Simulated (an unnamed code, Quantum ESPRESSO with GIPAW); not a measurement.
# 7Li: calculated shieldings against measured shifts

The shieldings are calculated: GIPAW with PBEsol, plane-wave PAW files from pslibrary 1.0.0 recipes, without spin-orbit coupling (Quantum ESPRESSO with GIPAW, a patched development version). 

Measured isotropic shifts (zero at aqueous Li+) beside calculated shieldings, to which the shape term of a sphere from the valence susceptibility is added:

```csv
crystal,space group,site,geometry,measured δ (ppm),σ_iso (ppm),source
Li2Si2O5,Ccc2,LiO4,atoms relaxed,0,87.47,"Bradtmüller et al., Acta Materialia 240, 118318 (2022) (2022)"
Li2CO3,C2/c,LiO4,atoms relaxed,0.11,87.72,PMC10875645 (2024)
LiPF6,R-3,LiF6,atoms relaxed,-3,89.55,PMC8392351 (2021)
SrLi2SiO4,P3_121,LiO4,atoms relaxed,0.5842,86.62,PMC6702644 (2019)
```

Q: Fit σ_iso against δ and judge the accuracy.

Least squares over all points gives σ = 87.42 − 0.729 δ. Shifts read back from the line scatter by 0.36 ppm r.m.s. over a range of 4 ppm. The misses (ppm): Li2Si2O5 -0.07, Li2CO3 -0.52, LiPF6 +0.08, SrLi2SiO4 +0.50. The slope has a standard error of 0.1: over these points differences of shielding come out too small, though single compounds at the ends of the range weigh much in that, though on so narrow a scale the shape term and geometry weigh as much as the functional.

Wall times in the study that this comes from, which may hold more runs than are used here (PBEsol), on shared hosts:

| program | run | formula | atoms | k-mesh | cutoff | hardware | wall time |
| --- | --- | --- | --- | --- | --- | --- | --- |
| unnamed code | SCF and fields at the nuclei | SrLi2SiO4 | 24 | 4×4×2 | 420 eV | 4 threads of Arm Neoverse V2 | 4 s |
| unnamed code | SCF and fields at the nuclei | LiPF6 | 8 | 4×4×4 | 420 eV | 4 threads of AMD EPYC 9R45 (Zen 5) | 0.4 s |
| unnamed code | SCF and fields at the nuclei | Li2CO3 | 12 | 4×4×3 | 420 eV | 8 threads of Arm Neoverse V1 | 1.2 s |
| unnamed code | SCF and fields at the nuclei | Li2Si2O5 | 18 | 3×3×4 | 420 eV | 4 threads of Arm Neoverse V1 | 3 s |

Each time is that of one step. Some steps read the files of earlier runs, which need not all be listed here.

[Logs are printed without paths, hosts, clocks, repeated set-up lines and the standing remarks that a program may print on its own settings, such as how far it seeks lower states.]

[Hosts, paths, dates, database ids (printed as entryN), source tags and the programs' standing remarks are cut or masked in the printed files.]

[This study's Quantum ESPRESSO runs used a patched development version (8.0dev).]
